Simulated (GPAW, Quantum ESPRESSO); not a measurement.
Consider RbHO (P2_1/m).

```xyz
6
Lattice="4.1724 0.0000 0.0000 0.0000 4.1562 0.0000 -1.4557 0.0000 5.7717" Properties=species:S:1:pos:R:3 pbc="T T T"
Rb    2.4131    3.1172    4.1078
Rb    0.3036    1.0391    1.6639
O     2.4645    3.1172    1.3281
O     0.2522    1.0391    4.4436
H     2.0656    3.1172    0.4482
H     0.6511    1.0391    5.3235
```

Absorber: atom 3, with 1 H at 0.97 Å, 1 Rb at 2.78 Å, 4 Rb at 2.91 to 3.02 Å and 1 Rb at 3.31 Å (7-fold, site symmetry m). Method: Quantum ESPRESSO XSpectra, LDA, full core hole (charged cell), 12-atom cell with 5.9 Å between holes, 4×4×4 k points, dipole transitions, Lorentzian half width 0.3 eV up to 4 eV, rising linearly to 2.5 eV at 25 eV (counted from xe0, 1.2 eV below the zero used here).

**Question.** Where do the maxima of the O K edge fall?

Main maxima up to 24 eV above the zero (height): 1.3 eV (2.00), 3.1 eV (1.67), 5.8 eV (1.42) and 15.5 eV (0.90). A K edge sees empty p states on the absorber. The total-energy difference plus the lowest empty eigenvalue puts the zero at 534.38 eV. One term is added: -8.83 eV, since the hole is spin-paired here and a spin-polarised one costs that much less in the free atom (computed apart). The photon energy is then 525.55 eV. The functional and the charged cell's background leave an error in such absolute values: in the free atom LDA prices this hole 4.1 eV below PBE (computed apart), and PBE is itself good to a few eV.

The O K spectrum (energy from the lowest empty level; intensity scaled to a mean of 1 over the first 20 eV; the points at xe0, where the cut of filled states can leave a spike, are interpolated; polarised curves are means over the symmetry-equivalent atoms):

```tsv
E (eV)	isotropic	ε ∥ x	ε ∥ y	ε ∥ z
-2.0	0.05	0.04	0.02	0.08
-1.0	0.09	0.06	0.04	0.16
0.0	0.25	0.16	0.06	0.54
1.0	1.53	0.88	0.16	3.55
2.0	0.86	0.65	0.44	1.50
3.0	1.66	1.73	1.62	1.63
4.0	1.29	1.19	1.18	1.52
5.0	1.11	1.06	0.90	1.38
6.0	1.40	1.32	1.23	1.64
7.0	1.14	1.03	1.03	1.34
8.0	1.06	1.03	0.76	1.39
9.0	1.00	0.95	0.64	1.42
10.0	0.85	0.77	0.62	1.15
11.0	0.81	0.71	0.72	1.00
12.0	0.81	0.70	0.78	0.95
13.0	0.82	0.74	0.78	0.93
14.0	0.84	0.80	0.80	0.92
15.0	0.89	0.88	0.84	0.96
16.0	0.90	0.88	0.82	0.98
17.0	0.84	0.81	0.76	0.95
18.0	0.78	0.74	0.71	0.88
19.0	0.74	0.71	0.69	0.82
20.0	0.73	0.70	0.69	0.79
21.0	0.72	0.70	0.71	0.76
22.0	0.72	0.71	0.72	0.73
23.0	0.72	0.71	0.73	0.71
24.0	0.70	0.71	0.72	0.69
25.0	0.69	0.69	0.70	0.67
26.0	0.67	0.68	0.68	0.66
27.0	0.65	0.66	0.65	0.64
28.0	0.63	0.64	0.62	0.63
29.0	0.61	0.62	0.60	0.60
30.0	0.59	0.61	0.58	0.58
31.0	0.58	0.59	0.57	0.57
32.0	0.57	0.59	0.57	0.57
```

The holes are only 5.9 Å apart, so the shape is probably not converged with cell size; no larger cell was run here. The structure is a computed Materials Project entry and may be a hypothetical form.

Run times and hardware (LDA, RbHO, cutoff 50 Ry), on shared hosts:

| program | run | atoms | k-mesh | core hole | hardware | wall time |
| --- | --- | --- | --- | --- | --- | --- |
| Quantum ESPRESSO's pw.x | SCF | 6 | 7×7×5 | – | 4 MPI ranks of Arm Neoverse V2 | 32 s |
| Quantum ESPRESSO's pw.x | SCF | 12 | 3×3×3 | FCH | 4 MPI ranks of Arm Neoverse V2 | 27 s |
| Quantum ESPRESSO's xspectra.x | a stored spectrum broadened anew | 12 | 4×4×4 | FCH | 1 thread of Arm Neoverse V2 | 3.6 s |

Each time is that of one step. Some steps read the files of earlier runs, which need not all be listed here.

[Banner, clock and machine lines of the logs are left out without a mark of their own.]

[Logs are printed without paths, hosts, clocks, repeated set-up lines and the standing remarks that a program may print on its own settings, such as how far it seeks lower states.]

[Hosts, paths, dates, database ids (printed as entryN), source tags and the programs' standing remarks are cut or masked in the printed files.]

[Lists of maxima count a maximum above −3 eV only where it reaches 4 % of the highest in the window and stands out from its surroundings by 2 % of it (1.5 % where it reaches 55 %); shoulders and weaker maxima are passed over, and of the rest the first, up to two pre-edge ones and the few strongest are named.]

[This study's Quantum ESPRESSO runs used version 7.5.]
